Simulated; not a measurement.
# V_Sr-H (−1) in a 54-atom cell of SrO (Fm-3m)

One charge state (−1) of a complex in SrO (Fm-3m), run in a cell of 54 host atoms with 1 Sr taken out and 1 H put in.

Main program and level: unnamed code; plane-wave PAW DFT, r2SCAN; relaxation and single points of a defect supercell at fixed charge in a uniform background.

## 1. Starting point

The cell holds 54 atoms: 26 Sr, 27 O and 1 H. Cell: a = 10.947 Å, b = 10.947 Å, c = 10.947 Å, α = 60.0°, β = 60.0°, γ = 60.0°. It derives from SrO (space group Fm-3m). Nearest the centre at fractional (0.500, 0.500, 0.500): H54 at 1.58 Å, O29 at 2.58 Å, O47 at 2.58 Å, O45 at 2.58 Å, O35 at 2.58 Å, O51 at 2.58 Å, O33 at 2.58 Å, Sr11 at 3.65 Å. The cell carries charge −1.

Structure file:

```xyz
54
Lattice="0.0000 7.7404 7.7404 7.7404 0.0000 7.7404 7.7404 7.7404 0.0000" Properties=species:S:1:pos:R:3 pbc="T T T"
Sr    2.5801    2.5801    2.5801
O     0.0000    0.0000    0.0000
Sr    5.1603    5.1603    2.5801
O     2.5801    2.5801    0.0000
Sr    7.7404    7.7404    2.5801
O     5.1603    5.1603    0.0000
Sr    5.1603    2.5801    5.1603
O     2.5801    0.0000    2.5801
Sr    7.7404    5.1603    5.1603
O     5.1603    2.5801    2.5801
Sr   10.3205    7.7404    5.1603
O     7.7404    5.1603    2.5801
Sr    7.7404    2.5801    7.7404
O     5.1603    0.0000    5.1603
Sr   10.3205    5.1603    7.7404
O     7.7404    2.5801    5.1603
Sr   12.9007    7.7404    7.7404
O    10.3205    5.1603    5.1603
Sr    2.5801    5.1603    5.1603
O     0.0000    2.5801    2.5801
Sr    5.1603    7.7404    5.1603
O     2.5801    5.1603    2.5801
Sr    7.7404   10.3205    5.1603
O     5.1603    7.7404    2.5801
Sr    5.1603    5.1603    7.7404
O     2.5801    2.5801    5.1603
O     5.1603    5.1603    5.1603
Sr   10.3205   10.3205    7.7404
O     7.7404    7.7404    5.1603
Sr    7.7404    5.1603   10.3205
O     5.1603    2.5801    7.7404
Sr   10.3205    7.7404   10.3205
O     7.7404    5.1603    7.7404
Sr   12.9007   10.3205   10.3205
O    10.3205    7.7404    7.7404
Sr    2.5801    7.7404    7.7404
O     0.0000    5.1603    5.1603
Sr    5.1603   10.3205    7.7404
O     2.5801    7.7404    5.1603
Sr    7.7404   12.9007    7.7404
O     5.1603   10.3205    5.1603
Sr    5.1603    7.7404   10.3205
O     2.5801    5.1603    7.7404
Sr    7.7404   10.3205   10.3205
O     5.1603    7.7404    7.7404
Sr   10.3205   12.9007   10.3205
O     7.7404   10.3205    7.7404
Sr    7.7404    7.7404   12.9007
O     5.1603    5.1603   10.3205
Sr   10.3205   10.3205   12.9007
O     7.7404    7.7404   10.3205
Sr   12.9007   12.9007   12.9007
O    10.3205   10.3205   10.3205
H     7.7404    9.3220    7.7404
```

Screening for the image-charge correction: ε∞ = 3.86, ε0 = 21.43, computed on the host (DFPT, PBEsol, on the r2SCAN cell), and a cell off the functional's own equilibrium shifts the ionic part.

The cell's shortest repeat is 10.9 Å.

## 2. Geometry, r2SCAN

Random displacements of about 0.05 Å break the site symmetry at the start, so that the relaxation can reach a distorted minimum if there is one. Forces are taken at one point at (¼, ¼, ¼). The cell holds 1 electron more than the neutral one, with a uniform background that keeps it neutral on the whole.

The input, qm1.relax/input.yaml:

```yaml
crystal:
  lattice:
    - [0.0, 2.58013597, 2.58013597]
    - [2.58013597, 0.0, 2.58013597]
    - [2.58013597, 2.58013597, 0.0]
  atoms:
    - { symbol: Sr, position: [0.5, 0.5, 0.5] }
    - { symbol: O, position: [0.0, 0.0, 0.0] }
  supercell: [3, 3, 3]
  defects:
    - { vacancy: 26 }
    - { interstitial: { symbol: H, position: [0.602162, 0.397838, 0.602162] } }
total_charge: -1
basis:
  ecutwfc: 500
  xc_grid: 2
hamiltonian:
  xc: r2scan
  pseudopotentials: { kind: paw, paw: { folder: soft_1 } }
kpoints:
  mp_grid: { grid: [1, 1, 1], shift: [0.25, 0.25, 0.25] }
scf:
  occupations: { method: fixed }
  max_iter: 100
output:
  forces: true
  charged_corrections:
    epsilon: 3.86
    static_epsilon: 21.43
    defect_position: [0.5, 0.5, 0.5]
relax:
  f_tol: 0.02
  max_steps: 80
  random_displacement: { amplitude: 0.05, seed: 5206 }
checkpoint:
  write: "../qm1.relax.run"
  compress: false
  write_wavefunctions: true
  write_every: 100000
```

On the command line:

```sh
dft run input.yaml --threads 8 --pin off --max-ram 15073MiB --backend cpu --events-out ev --progress --plain --runs-dir out
```

Numbers of over 12 decimals in the logs are rounded to 6 here.

The program printed:

```text
[... repeated set-up lines and file paths are left out, and long positions are rounded to six places ...]
Engine: dft, aarch64-unknown-linux-gnu
Pseudopotentials: kind: paw
Pseudopotential: Sr, paw, valence charge 10, recommended cutoff 500 eV (meta_gga), soft_1/Sr.paw
Pseudopotential: O, paw, valence charge 6, recommended cutoff 500 eV (meta_gga), soft_1/O.paw
Pseudopotential: H, paw, valence charge 1, recommended cutoff 500 eV (meta_gga), soft_1/H.paw
Functional definition: r2SCAN
  parameter k0 = 0.174
  parameter k1 = 0.065
  parameter a1 = 4.9479
  exchange = r2scan_x(k0 = k0, k1 = k1, a1 = a1)
  correlation = r2scan_c
Crystal: 54 atoms, lattice volume = 927.516 Å³
Basis set: ecut = 500 eV, 23505 PW (Γ), exchange–correlation on 160×160×160 points (8 copies of the dense FFT grid, shifted against one another)
Bands: 266, of which v1, the nominal top of the filled ones, is band 212 counted from 1 (211 counted from 0)
Symmetry: 1 space group operations
k-points: 1
Non-local potential: Sr, projectors of the file, l = 0: 3, l = 1: 2, l = 2: 2
Non-local potential: O, projectors of the file, l = 0: 2, l = 1: 2, l = 2: 1
Non-local potential: H, projectors of the file, l = 0: 2, l = 1: 1
PAW form: soft (Blöchl's): semilocal exchange-correlation on the pseudo side does not see the compensation charge
PAW frozen core: Sr, regenerated for the run's functional (the file was generated under x = pbe(κ = 0.804, μ = 0.219515), c = pbe(β = 0.066725))
PAW frozen core: O, regenerated for the run's functional (the file was generated under x = pbe(κ = 0.804, μ = 0.219515), c = pbe(β = 0.066725))
PAW one-centre angular grid: Sr, 302 points (default); XC on 160 Gauss nodes
PAW one-centre angular grid: O, 302 points (default); XC on 160 Gauss nodes
PAW one-centre angular grid: H, 302 points (default); XC on 160 Gauss nodes
Initial density: superposition of atomic densities (chi_scale 0.1, normalization cell, long waves kept (reshape's long-wave potential 0.28 eV rms))
Initial wavefunctions: pseudopotential atomic-orbital guess
Functional: x = r2scan, c = r2scan; τ floored in thin density (d = 2e-4 eV/Å³)
SCF iter   1: F=—  HF=-107879.547955 eV  |F-HF|=—  |Δ(HF+E_count)|=         —  Δρ=7.72e-2  dr2=5.02e1  dr2_τ=1.93e0  ethr=3.10e-3  ⟨swp⟩=17.0  Hψ=1599  notcnv=0  defer=52
preconditioner: auto → Resta (q_TF=auto, 2.395 Å⁻¹)  ε∞=3.1  [insulator: Δε(μ)=1.802 eV  Ē_g=16.088 eV  n_scr=180 (ndim 8)  ℏωp=23.5 eV  f_vac=0.001  ε∞_Penn≈3.1]
SCF iter   2: F=—  HF=-107876.751251 eV  |F-HF|=—  |Δ(HF+E_count)|=    2.80e0  Δρ=3.24e-2  dr2=1.27e1  dr2_τ=1.64e0  ethr=3.10e-3  ⟨swp⟩=4.0  Hψ=560  notcnv=0  defer=51
SCF iter   3: F=—  HF=-107875.883557 eV  |F-HF|=—  |Δ(HF+E_count)|=   8.68e-1  Δρ=1.63e-2  dr2=3.10e0  dr2_τ=1.43e-1  ethr=3.01e-3  ⟨swp⟩=4.0  Hψ=372  notcnv=0  defer=51
SCF iter   4: F=—  HF=-107876.566930 eV  |F-HF|=—  |Δ(HF+E_count)|=   6.83e-1  Δρ=7.03e-3  dr2=4.03e-1  dr2_τ=4.52e-2  ethr=7.31e-4  ⟨swp⟩=5.0  Hψ=414  notcnv=0  defer=53
SCF iter   5: F=—  HF=-107876.547223 eV  |F-HF|=—  |Δ(HF+E_count)|=   1.97e-2  Δρ=3.01e-3  dr2=8.14e-2  dr2_τ=9.39e-3  ethr=9.51e-5  ⟨swp⟩=5.0  Hψ=559  notcnv=0  defer=52
SCF iter   6: F=—  HF=-107876.542897 eV  |F-HF|=—  |Δ(HF+E_count)|=   4.33e-3  Δρ=6.73e-4  dr2=4.23e-3  dr2_τ=3.09e-4  ethr=1.92e-5  ⟨swp⟩=4.0  Hψ=384  notcnv=0  defer=52
SCF iter   7: F=—  HF=-107876.546551 eV  |F-HF|=—  |Δ(HF+E_count)|=   3.65e-3  Δρ=4.10e-4  dr2=1.20e-3  dr2_τ=1.47e-4  ethr=9.97e-7  ⟨swp⟩=3.0  Hψ=457  notcnv=0  defer=52
SCF iter   8: F=—  HF=-107876.546450 eV  |F-HF|=—  |Δ(HF+E_count)|=   1.01e-4  Δρ=7.82e-5  dr2=6.69e-5  dr2_τ=4.85e-6  ethr=2.82e-7  ⟨swp⟩=3.0  Hψ=405  notcnv=0  defer=52
SCF iter   9: F=—  HF=-107876.546486 eV  |F-HF|=—  |Δ(HF+E_count)|=   3.54e-5  Δρ=7.15e-5  dr2=4.27e-5  dr2_τ=4.12e-6  ethr=2.36e-9  ⟨swp⟩=6.0  Hψ=1068  notcnv=0
SCF iter  10: F=-107876.546479 eV  HF=-107876.546479 eV  |F-HF|=2.00e-7  |Δ(HF+E_count)|=   6.22e-6  Δρ=1.47e-5  dr2=2.37e-6  dr2_τ=2.35e-7  ethr=2.36e-9  ⟨swp⟩=4.0  Hψ=1113  notcnv=0
SCF 1 converged in 10 iterations: F = -107876.546479 eV  dr2 = 2.37e-6
  greatest PAW one-centre occupation: 0.989 electrons in one spin orbital (limit 2), on the Sr atom at site 16 (counted from 0), in its partial waves of l = 0
relax step   1: F+E_penalty+E_count = -107876.54647918 eV  Δ(F+E_penalty+E_count) = +0.000e0 eV  max|allowed force component| = 2.442e0 eV/Å  Δτ_max = 0.0000 Å  (10 SCF iters, dr2 threshold 1.00e-5 eV, accepted)
[... the SCF cycles and remarks between the steps are left out from here to the last step ...]
relax step   2: F+E_penalty+E_count = -107878.24891298 eV  Δ(F+E_penalty+E_count) = -1.702e0 eV  max|allowed force component| = 1.582e0 eV/Å  Δτ_max = 0.1950 Å  (7 SCF iters, dr2 threshold 1.00e-4 eV, accepted)
relax step   3: F+E_penalty+E_count = -107878.50634947 eV  Δ(F+E_penalty+E_count) = -2.574e-1 eV  max|allowed force component| = 3.437e-1 eV/Å  Δτ_max = 0.0977 Å  (6 SCF iters, dr2 threshold 1.00e-4 eV, accepted)
relax step   4: F+E_penalty+E_count = -107878.58657202 eV  Δ(F+E_penalty+E_count) = -8.022e-2 eV  max|allowed force component| = 6.325e-2 eV/Å  Δτ_max = 0.0398 Å  (6 SCF iters, dr2 threshold 7.38e-6 eV, accepted)
relax step   5: F+E_penalty+E_count = -107878.58767360 eV  Δ(F+E_penalty+E_count) = -1.102e-3 eV  max|allowed force component| = 2.716e-2 eV/Å  Δτ_max = 0.0171 Å  (7 SCF iters, accepted)
SCF iter   1: F=—  HF=-107878.585953 eV  |F-HF|=—  |Δ(HF+E_count)|=         —  Δρ=1.51e-4  dr2=5.58e-5  dr2_τ=5.36e-4  ethr=1.35e-7  ⟨swp⟩=5.0  Hψ=654  notcnv=0  defer=52
SCF iter   2: F=—  HF=-107878.587717 eV  |F-HF|=—  |Δ(HF+E_count)|=   1.76e-3  Δρ=7.54e-5  dr2=1.43e-5  dr2_τ=2.43e-6  ethr=1.32e-8  ⟨swp⟩=2.0  Hψ=495  notcnv=0  defer=48
SCF iter   3: F=—  HF=-107878.587722 eV  |F-HF|=—  |Δ(HF+E_count)|=   5.16e-6  Δρ=1.74e-5  dr2=1.94e-6  dr2_τ=3.30e-7  ethr=3.37e-9  ⟨swp⟩=3.0  Hψ=408  notcnv=0  defer=48
SCF iter   4: F=—  HF=-107878.587722 eV  |F-HF|=—  |Δ(HF+E_count)|=   2.23e-7  Δρ=5.76e-6  dr2=2.80e-7  dr2_τ=3.76e-8  ethr=4.58e-10  ⟨swp⟩=3.0  Hψ=406  notcnv=0  defer=48
SCF iter   5: F=-107878.587723 eV  HF=-107878.587722 eV  |F-HF|=1.95e-8  |Δ(HF+E_count)|=   9.73e-8  Δρ=2.06e-6  dr2=4.76e-8  dr2_τ=2.93e-9  ethr=2.36e-11  ⟨swp⟩=5.0  Hψ=922  notcnv=0
SCF 6 converged in 5 iterations: F = -107878.587723 eV  dr2 = 4.76e-8
relax step   6: F+E_penalty+E_count = -107878.58772252 eV  Δ(F+E_penalty+E_count) = -4.892e-5 eV  max|allowed force component| = 3.404e-3 eV/Å  Δτ_max = 0.0033 Å  (5 SCF iters, accepted)
NSCF: frozen V_eff on 1 k-points
the band table was solved once a step of the walk had ended and its energy, with any forces and stress, was formed, with the checks that follow a solve (1447 applications of the Hamiltonian). They found nothing against the state; [...]
iter 1 solved again at ethr=1.12e-11 eV; its pass at ethr=3.10e-3 eV (dr2=4.76e-8 eV) is discarded
SCF iter   1: F=—  HF=-107878.587722 eV  |F-HF|=—  |Δ(HF+E_count)|=         —  Δρ=2.06e-6  dr2=4.75e-8  dr2_τ=2.92e-9  ethr=1.12e-11  ⟨swp⟩=1.0  Hψ=738  notcnv=0
SCF iter   2: F=-107878.587723 eV  HF=-107878.587723 eV  |F-HF|=1.05e-8  |Δ(HF+E_count)|=   1.42e-8  Δρ=1.24e-6  dr2=2.14e-8  dr2_τ=7.58e-10  ethr=1.12e-11  ⟨swp⟩=4.0  Hψ=671  notcnv=0
SCF 7 converged in 2 iterations: F = -107878.587723 eV  dr2 = 2.14e-8
NSCF: frozen V_eff on 1 k-points
the band table was solved once a step of the walk had ended and its energy, with any forces and stress, was formed, with the checks that follow a solve (952 applications of the Hamiltonian). They found nothing against the state; [...]
SCF converged after 2 iterations
Free energy (F): -107878.587723 eV
Harris-Foulkes:  -107878.587723 eV  (|F-HF|=1.05e-8)
Internal energy: -107878.587723 eV  (E = F + TS)
E sigma→0 (E₀):  -107878.587723 eV
Fermi energy:    7.301587 eV
--- Per-component energies (eV) ---
  E_band       = -2010.501297
  E_kinetic    = 10743.084951
  E_local      = -24399.426433  (includes V_loc(G=0)·N_el)
  E_nonlocal   = 7446.744082
  E_hartree    = 6707.499760
  E_xc         = -6278.665491
  E_vxc        = -7299.543715  (∫ρ·V_xc dr)
  E_paw        = -74950.276434  (= ΣΔE_a)
  E_vpaw       = -2336.484766  (= ΣTr[D̂ρ^β])
  E_aug_tail   = 0.007217  (compensation charges beyond the density's cutoff)
  E_vtau       = 420.121395  (kinetic-family band-sum trace: ∫τ·v_τ [+ j·A + Jᵃ·Aᵃ] dr)
  E_ewald      = -27142.896024
  E_core_change = -4.659352  (= ΣΔE_core)
  E_smearing   = -0.000000  (= −TS)
  E_closure    = -0.000000  (closes the sum)
  E_deformation_potential = -18.033103  (in the stress; not in F)
  Σ components = -107878.587723   (vs F -107878.587723, Δ=0.00e0)
--- Forces (eV/Å), atoms counted from 1 ---
  atom   1  Sr    -0.00008210    -0.00007567     0.00013838
  atom   2  O     -0.00016491    -0.00115773     0.00003742
  [... 6 atoms left out ...]
  atom   9  Sr    -0.00010640    -0.00066067     0.00004137
  [... 1 atom left out ...]
  atom  11  Sr     0.00005743     0.00023222     0.00011680
  [... 3 atoms left out ...]
  atom  15  Sr     0.00006127    -0.00064874     0.00009699
  [... 13 atoms left out ...]
  atom  29  O     -0.00020276    -0.00090212     0.00037650
  [... 3 atoms left out ...]
  atom  33  O     -0.00029837    -0.00005277     0.00021729
  [... 1 atom left out ...]
  atom  35  O     -0.00035518    -0.00068268     0.00010873
  [... 9 atoms left out ...]
  atom  45  O      0.00034646    -0.00083939     0.00004724
  [... 1 atom left out ...]
  atom  47  O     -0.00013983     0.00144286     0.00026037
  [... 3 atoms left out ...]
  atom  51  O     -0.00004640    -0.00059096    -0.00026223
  [... 2 atoms left out ...]
  atom  54  H     -0.00050544    -0.00370957    -0.00008634
  max |Σ_I F_I| component: 1.27e-2 eV/Å
--- Charged-cell corrections in eV (Makov–Payne, q = -1.000 e, ε = 21.430) ---
  F (periodic)     = -107878.587723  (uncorrected; the corrections below are reported, never added to it)
  E_corr1          = +0.099502  (monopole, q²α_M/2εL)
  F Makov-Payne    = -107878.488220  (F + E_corr1; no measured alignment; for a localised charge, not one spread in a band: unchecked)
  no potential alignment in this run, which stands beside a crystal: run the host's input off dft write-host-input, and read the two finished runs by dft place-levels (neither reads a slab, a wire or a sheet, whose cell leaves a vacuum)
--- Band table (eV) ---
  k-point 0: bands = ["-26.3983", "-26.3024", "-26.2777", "-26.2688", [... 258 left out ...] "15.1924", "15.2100", "15.2477", "15.2718"]
--- Relaxed structure (6 steps of the walk, 6 accepted, 0 SCFs on fresh bases) ---
  F+E_penalty+E_count = -107878.58772252 eV   max|allowed force component| = 3.404e-3 eV/Å
  atoms:
    - { symbol: Sr, position: [0.166242, 0.165845, 0.167065] }
    - { symbol: O, position: [-0.005608, 0.005156, -0.004819] }
    [... 6 atoms left out ...]
    - { symbol: Sr, position: [0.176856, 0.499547, 0.500862] }
    [... 1 atom left out ...]
    - { symbol: Sr, position: [0.174261, 0.498915, 0.827880] }
    [... 3 atoms left out ...]
    - { symbol: Sr, position: [0.176803, 0.822806, 0.500875] }
    [... 13 atoms left out ...]
    - { symbol: O, position: [0.321991, 0.318409, 0.681925] }
    [... 3 atoms left out ...]
    - { symbol: O, position: [0.319097, 0.680410, 0.319926] }
    [... 1 atom left out ...]
    - { symbol: O, position: [0.322016, 0.677596, 0.681964] }
    [... 9 atoms left out ...]
    - { symbol: O, position: [0.681118, 0.318409, 0.322789] }
    [... 1 atom left out ...]
    - { symbol: O, position: [0.663011, 0.336557, 0.663834] }
    [... 3 atoms left out ...]
    - { symbol: O, position: [0.681155, 0.677602, 0.322817] }
    [... 2 atoms left out ...]
    - { symbol: H, position: [0.600263, 0.399203, 0.601137] }
```

Elapsed: 73 s, on 8 threads of Arm Neoverse V2, shared host; peak memory 2.3 GiB.

Step by step:

| step | energy less that of the first step (eV) | largest force component (eV/Å) |
| --- | --- | --- |
| 1 | 0.0000 | 2.4416 |
| 2 | -1.7024 | 1.5816 |
| 3 | -1.9599 | 0.3437 |
| 4 | -2.0401 | 0.0633 |
| 5 | -2.0412 | 0.0272 |
| 6 | -2.0412 | 0.0034 |

The atoms that moved most (Å, from the sites as typed, ahead of the random displacement, the mean shift of all atoms taken out):

| atom | dx | dy | dz | length |
| --- | --- | --- | --- | --- |
| O33 | 0.000 | -0.214 | -0.001 | 0.214 |
| O45 | -0.200 | 0.030 | 0.000 | 0.202 |
| O51 | 0.000 | 0.031 | 0.200 | 0.202 |
| O29 | 0.000 | 0.030 | -0.200 | 0.202 |
| O35 | 0.200 | 0.031 | 0.000 | 0.202 |
| Sr25 | 0.079 | 0.086 | 0.000 | 0.116 |
| Sr9 | 0.000 | 0.086 | 0.079 | 0.116 |
| Sr30 | 0.000 | 0.085 | -0.078 | 0.116 |

The largest force component ends at 0.0034 eV/Å, within the tolerance of 0.02 eV/Å. The energy fell by 2.04 eV, counted from the randomly displaced start.

Neighbours of the ideal centre at the end:

| atom | distance (Å) |
| --- | --- |
| H54 | 1.559 |
| O47 | 2.530 |
| O51 | 2.777 |
| O45 | 2.777 |
| O35 | 2.783 |
| O29 | 2.784 |
| O33 | 2.794 |
| Sr25 | 3.531 |
| Sr30 | 3.531 |
| Sr9 | 3.535 |
| Sr15 | 3.536 |
| Sr42 | 3.569 |
| Sr32 | 3.572 |
| Sr21 | 3.573 |
| Sr11 | 3.577 |

Neighbours of the added atoms: H54: O47 0.97, Sr23 2.85, Sr38 2.85 Å.

(Continued in part 2 of 2.)

[Logs are printed without paths, hosts, clocks, repeated set-up lines and the standing remarks that a program may print on its own settings, such as how far it seeks lower states.]

[Hosts, paths, dates, database ids (printed as entryN), source tags and the programs' standing remarks are cut or masked in the printed files.]

[A defect's name tells the site on which it was built; relaxed atoms can leave that site.]

[For some hosts the program warned that the k-mesh of the response run may be too coarse for force constants and the static dielectric constant; such warnings are not shown here.]
